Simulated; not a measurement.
# Effective band structure of NaDyS2

How much of the parent's band structure survives the superstructure in NaDyS2? Spin–orbit coupling is left out of the bands unless a step names it.

Main program and level: unnamed code; DFT, LDA+U, plane-wave PAW, default files, scalar-relativistic, in the first sound run; inputs show where later runs differ.

In doubt: a part-filled 4f shell, where there is one, can sit in one of many states, so energies may not be the lowest and differences between runs may mislead; derivatives with an open 4f shell can jump between states, which bears on forces and vibrations.

## 1. Starting point

It takes space group R-3m (No. 166, trigonal). The conventional cell has a = 3.967 Å, b = 3.967 Å, c = 19.779 Å, α = 90.00°, β = 90.00°, γ = 120.00°. Nearest to Dy lie 6 S at 2.74 Å. S has 3 Dy at 2.74 Å and 3 Na at 2.91 Å nearest. Nearest to Na lie 6 S at 2.91 Å. Farther neighbours and most contacts between anions are not listed.

## 2. Unfolding onto the small cell

The supercell folds the bands of 2 small cells together. Projecting each state on the small cell's wave vectors undoes that and gives the initial-state part of what angle-resolved photoemission maps, without matrix elements.

input.yaml reads:

```yaml
crystal:
  lattice:
    - [1.983546723, 1.1452012345, 6.59306123]
    - [-1.983546723, 1.1452012345, 6.59306123]
    - [0.0, -2.290402469, 6.59306123]
  atoms:
    - { symbol: Dy, position: [0.0, 0.0, 0.0], spin: 5.0 }
    - { symbol: S, position: [0.25704154, 0.25704154, 0.25704154] }
    - { symbol: S, position: [0.74295846, 0.74295846, 0.74295846] }
    - { symbol: Na, position: [0.5, 0.5, 0.5] }
magnetization:
  spin_polarized: true
kpoints:
  mp_grid: { grid: [8, 8, 8] }
  band_path:
    path:
      - [[0.0, 0.0, 0.0], [0.5, 0.5, 0.5], [0.813219, 0.186781, 0.5]]
      - [[0.5, -0.186781, 0.186781], [0.5, 0.0, 0.0], [0.0, 0.0, 0.0], [0.34339, -0.34339, 0.0]]
      - [[0.65661, 0.0, 0.34339], [0.5, 0.0, 0.5], [0.0, 0.0, 0.0]]
    npoints: 7
scf:
  occupations: { method: fermi_dirac, width: 0.02 }
  n_extra_bands: 10
hamiltonian:
  xc: lda
  pseudopotentials: { kind: paw }
  hubbard: [{ species: Dy, l: f, u_eff: 6 }]
output:
  forces: true
  stress: true
  dos:
    projected: true
    de: 0.05
    e_range: [-30, 12]
    nscf_kmesh: { grid: [10, 10, 10] }
  fatbands: true
  eigenstates:
    kpoints:
      - [0.0, 0.0, 0.0]
      - [-0.042149, -0.04263408, -0.08381275]
      - [-0.084298, -0.08526817, -0.1676255]
      - [-0.126447, -0.12790225, -0.25143825]
      - [-0.168596, -0.17053633, -0.335251]
      - [-0.210745, -0.21317042, -0.41906375]
      # [... 46 more points ...]
      - [-0.33715733, -0.42533, 0.080526]
      - [-0.42147267, -0.4684695, 0.0373865]
    e_range: [-12.0, 8.0]
    unfold: { supercell_matrix: [[1, 1, -2], [1, 0, -2], [0, 1, -2]] }
```

Started as:

```bash
> dft run input.yaml --threads 4 --pin off --max-ram 10240MiB --backend cpu --events-out ev --progress --plain --runs-dir out
```

Numbers of over 12 decimals in the logs are rounded to 6 here.

The log of the run:

```text
basis.fft_grid_basis auto: the FFT boxes are laid along the combinations [[1, 0, -1], [0, 1, -1], [0, 0, 1]] of the cell's own vectors, 3.967, 3.967 and 6.980 Å long. The dense box has 27×27×48 points. Along the cell's own vectors, as sized, it would have 48×48×48, 3.16 times as many. Of the 12 symmetry operations that the crystal satisfies within crystal.symmetry.tolerance (time reversal apart; of a slab, those that [...]
Dy: projections on atomic orbitals take those of the free atom [Kr 4d10] 4f10 5s2 5p6 5d0 6s2, of charge +0.00 (hamiltonian.pseudopotentials.projection_atoms); the dataset's partial waves leave at most 3.1e-4 of an orbital's norm unspanned inside its sphere
S: projections on atomic orbitals take those of the free atom [Ne] 3s2 3p4, of charge +0.00 (hamiltonian.pseudopotentials.projection_atoms); the dataset's partial waves leave at most 1.6e-7 of an orbital's norm unspanned inside its sphere
Na: projections on atomic orbitals take those of the free atom [He] 2s2 2p6 3s1, of charge +0.00 (hamiltonian.pseudopotentials.projection_atoms); the dataset's partial waves leave at most 1.8e-8 of an orbital's norm unspanned inside its sphere
scf.n_extra_bands = 10 over 21 filled bands (N_el = 41.0): the run solves 31 bands
Engine: dft, aarch64-unknown-linux-gnu
Pseudopotentials: kind: paw
Pseudopotential: Dy, paw, valence charge 20, recommended cutoff 420 eV (normal), Dy.paw
Pseudopotential: S, paw, valence charge 6, recommended cutoff 420 eV (normal), S.paw
Pseudopotential: Na, paw, valence charge 9, recommended cutoff 420 eV (normal), Na.paw
Functional definition: SPW92
  exchange = slater_x
  correlation = pw_c
Crystal: 4 atoms, lattice volume = 89.859 Å³
Basis set: ecut = 420 eV, 1769 PW (Γ), FFT grids on a1−a3, a2−a3, a3
Bands: 31, of which v1, the nominal top of the filled ones, is band 21 counted from 1 (20 counted from 0)
Symmetry: 12 space group operations
Space group: R-3m (ITA 166), of the structure as read, at distance tolerance 4.5e-5 Å
Magnetic group: BNS 166.97 (UNI 1327), of the structure as read, at distance tolerance 4.5e-5 Å
k-points: 65 of 512
Non-local potential: Dy, projectors of the file, l = 0: 3, l = 1: 2, l = 2: 2, l = 3: 3
Non-local potential: S, projectors of the file, l = 0: 2, l = 1: 2, l = 2: 2
Non-local potential: Na, projectors of the file, l = 0: 3, l = 1: 2, l = 2: 1
PAW form: soft (Blöchl's): semilocal exchange-correlation on the pseudo side does not see the compensation charge
PAW frozen core: Dy, regenerated for the run's functional, and the local potential with it (the file was generated under x = pbe(κ = 0.804, μ = 0.219515), c = pbe(β = 0.066725))
PAW frozen core: S, regenerated for the run's functional, and the local potential with it (the file was generated under x = pbe(κ = 0.804, μ = 0.219515), c = pbe(β = 0.066725))
PAW frozen core: Na, regenerated for the run's functional, and the local potential with it (the file was generated under x = pbe(κ = 0.804, μ = 0.219515), c = pbe(β = 0.066725))
PAW one-centre angular grid: Dy, 590 points (default); XC on 64 Gauss nodes
PAW one-centre angular grid: S, 110 points (default); XC on 64 Gauss nodes
PAW one-centre angular grid: Na, 110 points (default); XC on 64 Gauss nodes
Initial density: superposition of atomic densities (chi_scale 0.1, normalization cell, long waves kept (reshape's long-wave potential 0.01 eV rms))
Initial wavefunctions: pseudopotential atomic-orbital guess
Functional: x = slater, c = lda
SCF iter   1: F=—  HF=-13602.242325 eV  |F-HF|=—  |Δ(HF+E_count)|=         —  Δρ=3.42e-2 (↑2.49e-2 ↓3.42e-2)  dr2=1.38e0  dr2_m=4.47e-1  M=5.000 μB ∫|m|=5.000 μB  β_m=0.30  ethr=3.10e-3  ⟨swp⟩=6.0  Hψ=16696  notcnv=0
preconditioner: auto → Kerker (q_TF=auto, 2.394 Å⁻¹)  [metal: Δε(μ)=0.012 eV  Ē_g=15.608 eV  σ=0.020 eV  W_gap=0.15  n_scr=22 (ndim 8)  ℏωp=23.8 eV  f_vac=0.000  D(μ)=0.53/eV (n_scr^D=2)]
spin=Collinear: Kerker preconditioning applied to the charge; magnetization (m = ρ↑ − ρ↓) channel mixes plain (no charge-response kernel on spin).
SCF iter   2: F=—  HF=-13602.206780 eV  |F-HF|=—  |Δ(HF+E_count)|=   3.55e-2  Δρ=3.08e-2 (↑1.80e-2 ↓3.08e-2)  dr2=7.09e-1  dr2_m=3.41e-1  M=5.000 μB ∫|m|=5.006 μB  β_m=0.53  ethr=3.10e-3  ⟨swp⟩=1.0  Hψ=5074  notcnv=0
preconditioner: auto → Resta (q_TF=auto, 2.394 Å⁻¹)  ε∞=3.4  [insulator: Δε(μ)=1.776 eV  Ē_g=15.518 eV  σ=0.020 eV  W_gap=1.00  n_scr=22 (ndim 8)  ℏωp=23.8 eV  f_vac=0.000  D(μ)=0.00/eV (n_scr^D=0)  ε∞_Penn≈3.4]
spin=Collinear: Resta preconditioning applied to the charge; magnetization (m = ρ↑ − ρ↓) channel mixes plain (no charge-response kernel on spin).
SCF iter   3: F=—  HF=-13602.739536 eV  |F-HF|=—  |Δ(HF+E_count)|=   5.33e-1  Δρ=6.88e-3 (↑6.88e-3 ↓4.45e-3)  dr2=2.32e-1  dr2_m=5.28e-3  M=5.000 μB ∫|m|=5.128 μB  β_m=0.58  ethr=1.73e-3  ⟨swp⟩=3.0  Hψ=8061  notcnv=0
SCF iter   4: F=—  HF=-13602.602630 eV  |F-HF|=—  |Δ(HF+E_count)|=   1.37e-1  Δρ=6.14e-3 (↑3.46e-3 ↓6.14e-3)  dr2=2.43e-2  dr2_m=1.67e-2  M=5.000 μB ∫|m|=5.137 μB  β_m=0.55  ethr=5.67e-4  ⟨swp⟩=3.0  Hψ=8220  notcnv=0
SCF iter   5: F=—  HF=-13602.639410 eV  |F-HF|=—  |Δ(HF+E_count)|=   3.68e-2  Δρ=2.67e-3 (↑1.05e-3 ↓2.67e-3)  dr2=9.80e-3  dr2_m=2.04e-3  M=5.000 μB ∫|m|=5.113 μB  β_m=0.77  ethr=5.92e-5  ⟨swp⟩=2.5  Hψ=5207  notcnv=0
SCF iter   6: F=—  HF=-13602.644874 eV  |F-HF|=—  |Δ(HF+E_count)|=   5.46e-3  Δρ=6.96e-4 (↑2.99e-4 ↓6.96e-4)  dr2=5.97e-4  dr2_m=7.51e-5  M=5.000 μB ∫|m|=5.098 μB  β_m=0.80  ethr=2.39e-5  ⟨swp⟩=3.1  Hψ=8643  notcnv=0
SCF iter   7: F=—  HF=-13602.645690 eV  |F-HF|=—  |Δ(HF+E_count)|=   8.16e-4  Δρ=1.63e-4 (↑8.24e-5 ↓1.63e-4)  dr2=6.05e-5  dr2_m=4.46e-6  M=5.000 μB ∫|m|=5.092 μB  β_m=0.84  ethr=1.46e-6  ⟨swp⟩=2.5  Hψ=7421  notcnv=0
Symmetry: 4 space group operations
k-points: 150 of 512
Initial density: handed on by an earlier stage of this run
SCF iter   1: F=—  HF=-13602.675537 eV  |F-HF|=—  |Δ(HF+E_count)|=         —  Δρ=1.64e-2 (↑1.73e-4 ↓1.64e-2)  dr2=3.52e-2  dr2_m=5.56e-2  M=5.000 μB ∫|m|=5.084 μB  ethr=2.44e-6  ⟨swp⟩=9.1  Hψ=58934  notcnv=0  defer=660
iteration 1: the SCF starts in the orbital order of the open f shells that the search before it chose, by its bands or by converging an SCF in each of two, with that order's moments; the next order that was found lies 2 meV higher
preconditioner: auto → Resta (q_TF=auto, 2.394 Å⁻¹)  ε∞=3.4  [insulator: Δε(μ)=1.746 eV  Ē_g=15.418 eV  σ=0.020 eV  W_gap=1.00  n_scr=22 (ndim 8)  ℏωp=23.8 eV  f_vac=0.010  D(μ)=0.00/eV (n_scr^D=0)  ε∞_Penn≈3.4]
spin=Collinear: Resta preconditioning applied to the charge; magnetization (m = ρ↑ − ρ↓) channel mixes plain (no charge-response kernel on spin).
SCF iter   2: F=—  HF=-13602.683675 eV  |F-HF|=—  |Δ(HF+E_count)|=   8.14e-3  Δρ=1.02e-3 (↑1.02e-3 ↓8.15e-4)  dr2=6.11e-3  dr2_m=2.43e-5  M=5.000 μB ∫|m|=5.085 μB  β_m=0.30  ethr=2.44e-6  ⟨swp⟩=4.1  Hψ=31264  notcnv=0
SCF iter   3: F=—  HF=-13602.681955 eV  |F-HF|=—  |Δ(HF+E_count)|=   1.72e-3  Δρ=4.74e-4 (↑4.74e-4 ↓2.95e-4)  dr2=9.90e-4  dr2_m=1.29e-5  M=5.000 μB ∫|m|=5.085 μB  β_m=0.36  ethr=2.44e-6  ⟨swp⟩=2.7  Hψ=20417  notcnv=0  defer=297
SCF iter   4: F=—  HF=-13602.681727 eV  |F-HF|=—  |Δ(HF+E_count)|=         —  Δρ=2.16e-4 (↑2.16e-4 ↓1.25e-4)  dr2=6.82e-5  dr2_m=7.98e-6  M=5.000 μB ∫|m|=5.085 μB  β_m=0.36  ethr=2.42e-6  ⟨swp⟩=2.4  Hψ=12741  notcnv=0  defer=350
Mixer restart at iter 4: flushing history
SCF iter   5: F=—  HF=-13602.681720 eV  |F-HF|=—  |Δ(HF+E_count)|=   7.02e-6  Δρ=1.39e-4 (↑1.39e-4 ↓1.05e-4)  dr2=2.11e-5  dr2_m=5.34e-6  M=5.000 μB ∫|m|=5.085 μB  β_m=0.66  ethr=1.66e-7  ⟨swp⟩=1.5  Hψ=10318  notcnv=0  defer=350
SCF iter   6: F=—  HF=-13602.681732 eV  |F-HF|=—  |Δ(HF+E_count)|=   1.21e-5  Δρ=5.00e-5 (↑1.24e-5 ↓5.00e-5)  dr2=1.12e-6  dr2_m=5.19e-7  M=5.000 μB ∫|m|=5.084 μB  β_m=0.84  ethr=5.15e-8  ⟨swp⟩=2.0  Hψ=15332  notcnv=0  defer=350
SCF iter   7: F=—  HF=-13602.681735 eV  |F-HF|=—  |Δ(HF+E_count)|=   2.81e-6  Δρ=2.09e-5 (↑1.46e-5 ↓2.09e-5)  dr2=4.53e-7  dr2_m=6.62e-8  M=5.000 μB ∫|m|=5.084 μB  β_m=0.92  ethr=2.74e-9  ⟨swp⟩=2.0  Hψ=15154  notcnv=0  defer=350
SCF iter   8: F=—  HF=-13602.681736 eV  |F-HF|=—  |Δ(HF+E_count)|=   7.63e-7  Δρ=1.85e-5 (↑1.47e-5 ↓1.85e-5)  dr2=5.70e-7  dr2_m=5.76e-8  M=5.000 μB ∫|m|=5.084 μB  β_m=0.96  ethr=1.11e-9  ⟨swp⟩=2.9  Hψ=15800  notcnv=0  defer=350
SCF iter   9: F=—  HF=-13602.681737 eV  |F-HF|=—  |Δ(HF+E_count)|=   8.15e-7  Δρ=1.93e-5 (↑1.30e-5 ↓1.93e-5)  dr2=1.30e-6  dr2_m=4.02e-8  M=5.000 μB ∫|m|=5.084 μB  β_m=0.22  ethr=1.11e-9  ⟨swp⟩=2.9  Hψ=16297  notcnv=0  defer=350
SCF iter  10: F=—  HF=-13602.681737 eV  |F-HF|=—  |Δ(HF+E_count)|=   2.88e-7  Δρ=1.10e-5 (↑3.83e-6 ↓1.10e-5)  dr2=3.81e-8  dr2_m=2.80e-8  M=5.000 μB ∫|m|=5.084 μB  β_m=0.45  ethr=2.44e-10  ⟨swp⟩=6.1  Hψ=47812  notcnv=0
SCF iter  11: F=-13602.681738 eV  HF=-13602.681738 eV  |F-HF|=8.75e-9  |Δ(HF+E_count)|=   1.33e-6  Δρ=3.39e-6 (↑2.30e-6 ↓3.39e-6)  dr2=9.26e-9  dr2_m=2.75e-9  M=5.000 μB ∫|m|=5.084 μB  ethr=9.28e-11  ⟨swp⟩=3.8  Hψ=42520  notcnv=0
SCF 1 converged in 11 iterations: F = -13602.681738 eV  dr2 = 9.26e-9
  greatest PAW one-centre occupation: 1.000 electrons in one spin orbital (limit 2), on the Dy atom at site 0 (counted from 0), in its partial waves of l = 0
NSCF: frozen V_eff on 52 k-points
NSCF: frozen V_eff on 282 k-points
[...]
SCF converged after 18 iterations (7 of them in the search for the orbital order of the open f shells)
Magnetization: 5.0000 μB (23.0000 up, 18.0000 down)
Absolute magnetization: 5.0820 μB (∫|ρ↑−ρ↓|, with the PAW one-centre terms)
Spin contamination: 0.0062 ħ² per cell (⟨S²⟩ above its minimum at these occupations)
Per-site moments (μB) at R_I (Å): [(4.976951, 1.131408), (-0.016272, 1.131408), (-0.016272, 1.131408), (-0.00116433, 1.198470)]
Free energy (F): -13602.681738 eV
Harris-Foulkes:  -13602.681738 eV  (|F-HF|=8.75e-9)
Internal energy: -13602.681738 eV  (E = F + TS)
E sigma→0 (E₀):  -13602.681738 eV
Fermi energy:    7.430527 eV
--- Per-component energies (eV) ---
  E_band       = -314.839274
  E_kinetic    = 712.308474
  E_local      = -5524.118399  (includes V_loc(G=0)·N_el)
  E_nonlocal   = 931.417109
  E_hartree    = 2201.399757
  E_xc         = -418.236377
  E_vxc        = -442.784000  (∫ρ·V_xc dr)
  E_hubbard    = 0.263209  (on-site DFT+U / exact-exchange correction)
  E_vhub       = -26.564064  (the Hubbard potential's part of the band-sum identity)
  E_paw        = -8063.623568  (= ΣΔE_a)
  E_vpaw       = -367.894937  (= ΣTr[D̂ρ^β])
  E_aug_tail   = -0.000022  (compensation charges beyond the density's cutoff)
  E_ewald      = -3444.113727
  E_core_change = 2.021806  (= ΣΔE_core)
  E_smearing   = -0.000000  (= −TS)
  E_closure    = 0.000000  (closes the sum)
  Σ components = -13602.681738   (vs F -13602.681738, Δ=0.00e0)
--- Forces (eV/Å), atoms counted from 1 ---
  atom   1  Dy     0.00000000     0.00000000     0.00000000
  atom   2  S      0.00000000     0.01908108     0.26816865
  atom   3  S      0.00000000    -0.01908108    -0.26816865
  atom   4  Na     0.00000000     0.00000000     0.00000000
  max |Σ_I F_I| component: 5.55e-17 eV/Å
--- Stress (GPa, compression-positive) ---
       -3.845411      -0.000000      -0.000000
       -0.000000      -3.663270      -0.104226
       -0.000000      -0.104192      -3.255766
  P = ⅓ Tr σ = -3.5881 GPa (-35.881 kbar)
--- Band table (eV; the first three rows and the last of 300) ---
  k-point 0 ↑: bands = [... 17 lower, 2.9219, 4.6431, 4.6794, 6.3625, 6.4815, 6.4886, 9.6195, 9.6837, ... 6 higher]
  k-point 1 ↑: bands = [... 17 lower, 3.1179, 4.4826, 4.6999, 5.7585, 6.2660, 6.3794, 9.5874, 9.9726, ... 6 higher]
  k-point 2 ↑: bands = [... 17 lower, 3.5552, 4.2707, 4.5630, 4.7866, 5.9261, 6.0783, 9.2774, 10.6723, ... 6 higher]
  k-point 149 ↓: bands = [... 17 lower, 6.1821, 8.6969, 8.9129, 8.9636, 9.1435, 9.3222, 10.1277, 10.1308, ... 6 higher]
Occupation matrices written to <dir>
```

Wall time 49 s (4 threads of Arm Neoverse V2, shared host); peak memory 1.3 GiB; 3 min of CPU time.

In the SCF lines HF is the Harris–Foulkes energy and dr2 the Hartree energy of the density residual, in eV; the loop may stop once dr2 is under the threshold and the program's other checks hold. Hψ counts applications of the Hamiltonian.

Numbers from this step:

| Item | Value |
| --- | --- |
| free energy | -13602.6817 eV |
| Fermi energy | 7.431 eV |
| magnetization | 5 μB |
| absolute magnetization | 5.082 μB |
| site moments | 4.977, -0.01627, -0.01627, -0.001164 μB |
| symmetry operations | 4 |
| pressure | -3.588 GPa |
| gap on the k-mesh | 1.875 eV |
| zero of energy | valence-band maximum |
| share of occupied states in no projected shell | 0.0033 of the occupied states in the window |
| gap on the path | 1.875 eV |
| least direct gap on the path | 2.209 eV |
| valence top on path | 0 eV |

A(k,E), total, spin up over k along the path and E. Zero: valence-band maximum.

Values in eV⁻¹, 12 rows by 16 columns, each cell a mean:
```
0.09 0.41 0.36 0.40 0.54 0.86 0.95 0.39 0.11 0.11 0.41 0.42 0.54 0.77 0.83 0.43
0.71 0.59 0.71 0.92 0.92 0.50 0.60 0.76 0.66 0.68 1.02 0.93 0.89 0.55 0.47 0.89
1.00 0.95 0.62 0.45 0.45 0.75 0.79 0.98 1.06 1.08 0.78 0.62 0.55 0.69 0.69 0.46
0.77 0.48 0.40 0.32 0.36 0.18 0.16 0.40 0.74 0.70 0.32 0.17 0.18 0.22 0.28 0.36
0.26 0.12 0.14 0.20 0.09 0.05 0.05 0.10 0.24 0.23 0.09 0.08 0.07 0.05 0.05 0.15
1.38 1.11 1.00 1.01 0.62 0.43 0.61 1.00 1.39 1.37 0.78 0.42 0.38 0.35 0.38 0.91
0.25 0.60 0.70 0.74 1.08 1.17 0.93 0.70 0.25 0.28 0.84 0.80 0.87 1.22 1.34 0.84
0.11 0.12 0.17 0.14 0.17 0.23 0.28 0.11 0.11 0.11 0.18 0.52 0.52 0.26 0.13 0.14
0.11 0.11 0.11 0.11 0.11 0.12 0.11 0.11 0.11 0.11 0.11 0.13 0.13 0.12 0.11 0.11
1.46 1.46 1.48 1.49 1.49 1.50 1.49 1.47 1.46 1.46 1.47 1.49 1.50 1.49 1.49 1.49
0.54 0.54 0.53 0.53 0.53 0.53 0.53 0.53 0.54 0.54 0.54 0.54 0.53 0.53 0.53 0.53
0.07 0.07 0.17 0.24 0.31 0.39 0.27 0.06 0.07 0.07 0.11 0.40 0.43 0.38 0.34 0.25
```
Columns: k along the path (Å⁻¹) from 0 to 5.00 (not evenly spaced); rows upwards: E (eV) from -10.8 to 8.11.

A(k,E), total, spin dn over k along the path and E. Zero: valence-band maximum.

Ten even steps from '0' (0.01 eV⁻¹) to '9' (2.49 eV⁻¹), each cell a mean:
```
001211122244321000011122234321
012233224323421101123222222222
433212334311233243354334321233
122344333223244211333444322233
465310000233334645542100123100
853211111211234587421111122211
888999999777778888888888777799
112223322222222211222222222223
000000000000000000000000000000
853111110000013577421000000001
245566653333455533433323322356
113222235444333111243454567642
001233323454431000123111233223
333333333333333333334665433333
000111111111111000011111111111
000000000000000000000000000000
000000000000000000000000000000
000000000000000000000000000000
000000000000000000000000000000
000000000000000000000000000000
000000000000000000000000000000
000001111222100000001232222211
```
Columns: k along the path (Å⁻¹) from 0 to 5.00 (not evenly spaced); rows upwards: E (eV) from -10.8 to 8.11.

The electronic bands at the labelled points (eV, zero at the valence-band maximum; # counts the bands kept):

```tsv
point	up #12	up #13	up #14	up #15	down #7	down #8	down #9	down #10
Γ	-1.81	-0.13	-0.01	0.00	-1.72	-0.35	-0.21	-0.20
0.43 of the way	-1.79	-0.64	-0.05	-0.05	-1.70	-0.81	-0.26	-0.24
T	-1.75	-1.58	-0.13	-0.12	-1.67	-1.66	-0.32	-0.31
0.43 of the way	-1.71	-1.28	-0.88	-0.54	-1.66	-1.26	-0.91	-0.63
H2	-2.28	-1.78	-1.35	-1.02	-2.21	-1.71	-1.29	-0.98
jump to H0	-2.29	-1.77	-1.36	-1.02	-2.17	-1.72	-1.29	-0.99
0.43 of the way	-2.04	-1.52	-1.43	-1.35	-1.96	-1.46	-1.40	-1.27
L	-2.06	-1.74	-1.16	-0.71	-2.00	-1.66	-1.13	-0.71
0.43 of the way	-2.17	-1.67	-0.62	-0.57	-2.10	-1.59	-0.67	-0.63
Γ	-1.81	-0.13	-0.01	0.00	-1.72	-0.35	-0.21	-0.20
0.57 of the way	-2.29	-1.65	-1.20	-0.76	-2.20	-1.59	-1.16	-0.78
S0	-2.40	-1.72	-1.41	-1.07	-2.30	-1.65	-1.37	-1.01
jump to S2	-2.40	-1.72	-1.42	-1.06	-2.31	-1.67	-1.33	-1.02
0.43 of the way	-1.81	-1.71	-1.39	-0.83	-1.75	-1.64	-1.31	-0.83
F	-1.64	-1.44	-0.88	-0.85	-1.56	-1.37	-0.94	-0.82
0.57 of the way	-1.69	-1.64	-0.47	-0.28	-1.68	-1.59	-0.56	-0.39
Γ	-1.81	-0.13	-0.01	0.00	-1.72	-0.35	-0.21	-0.20
```

Of the projections kept (Dy s, Dy d, Dy f, S s, S p, Na s, not projected), the largest for each band there; the rest of the weight can lie on other orbitals:

```tsv
point	up #12	up #13	up #14	up #15	down #7	down #8	down #9	down #10
Γ	S p 0.65	S p 0.98	S p 0.99	S p 0.99	S p 0.68	S p 0.90	S p 0.90	S p 0.91
T	S p 0.65	S p 0.76	S p 0.99	S p 0.99	S p 0.67	S p 0.67	S p 0.90	S p 0.91
H2	S p 0.74	S p 0.88	S p 0.84	S p 0.91	S p 0.75	S p 0.89	S p 0.84	S p 0.91
H0	S p 0.74	S p 0.89	S p 0.84	S p 0.92	S p 0.74	S p 0.89	S p 0.85	S p 0.91
L	S p 0.74	S p 0.70	S p 0.94	S p 0.98	S p 0.76	S p 0.72	S p 0.93	S p 0.94
Γ	S p 0.65	S p 0.98	S p 0.99	S p 0.99	S p 0.68	S p 0.90	S p 0.90	S p 0.91
```

Peaks of A(k,E) at the labelled points: for each region the eleven nearest the zero at most, each over 6 % of that point's highest, and the highest may be left out; weight and spread sum the levels within three half widths or 0.3 eV, so near peaks share levels. Peaks of the spectral function, the first 40 of 64 rows:

```tsv
point	weight on	E (eV)	A (1/eV)	weight near the peak	rms spread of levels (eV)
Γ	total	-7.62	2.975	2.499	0.148
Γ	total	-6.6	1.789	0.998	0.015
Γ	total	-3.68	1.901	1.236	0.063
Γ	total	-1.78	0.984	0.536	0.053
Γ	total	-0.14	6.835	5.489	0.122
Γ	total	2.54	3.084	3.229	0.305
Γ	total	3.18	3.653	6.241	0.349
Γ	total	3.64	6.388	5.875	0.26
Γ	total	5.7	2.423	2.682	0.239
Γ	total	6.04	2.586	2.493	0.197
X	total	-7.6	2.895	2.493	0.156
X	total	-6.62	1.825	1.003	0.014
X	total	-3.76	1.896	1.168	0.055
X	total	-2.38	3.042	1.865	0.043
X	total	-0.86	5.984	3.991	0.145
X	total	2.2	3.713	3.989	0.264
X	total	5.12	2.956	2.742	0.237
X	total	5.52	2.178	3.061	0.324
X	total	6.46	1.317	1.633	0.442
X	total	7.02	1.259	1.666	0.458
X	total	7.58	1.191	1.675	0.459
U	total	-6.62	1.826	1.003	0.013
U	total	-3.78	1.805	1.024	0.011
U	total	-3.04	1.151	0.464	0.031
U	total	-2.16	4.784	4.022	0.228
U	total	-1.72	2.491	4.022	0.228
U	total	-0.74	2.083	1.545	0.128
U	total	2.52	3.353	3.607	0.217
U	total	4.8	1.78	1.699	0.268
U	total	5.44	2.094	2.215	0.274
U	total	6.72	3.317	2.749	0.151
U	total	7.58	1.304	0.728	0.075
K	total	-6.64	1.799	1	0.032
K	total	-3.8	1.661	0.987	0.043
K	total	-2.22	4.608	4.233	0.223
K	total	-0.92	2.564	1.685	0.157
K	total	2.26	2.721	2.51	0.221
K	total	2.68	2.285	3.225	0.35
K	total	3.1	1.879	2.444	0.342
K	total	3.48	1.691	1.441	0.192
```

Edge weights, by row:

```tsv
state (among the solved points)	E (eV)	k1	k2	k3	weight
valence top	0	0	0	0	0.948
valence top	0	0	0	0.5	0.052
conduction bottom	1.927	0.497	0	0.497	0.735
conduction bottom	1.927	0.497	0	0.997	0.265
```

(Part 1 of 2 ends here.)

[Logs are printed without paths, hosts, clocks, repeated set-up lines and the standing remarks that a program may print on its own settings, such as how far it seeks lower states.]

[Hosts, paths, dates, database ids (printed as entryN), source tags and the programs' standing remarks are cut or masked in the printed files.]

[Maps of the electrostatic potential energy from the program leave out the sawtooth potential of an applied field or a dipole correction, so their vacuum need not be flat; work functions include it.]
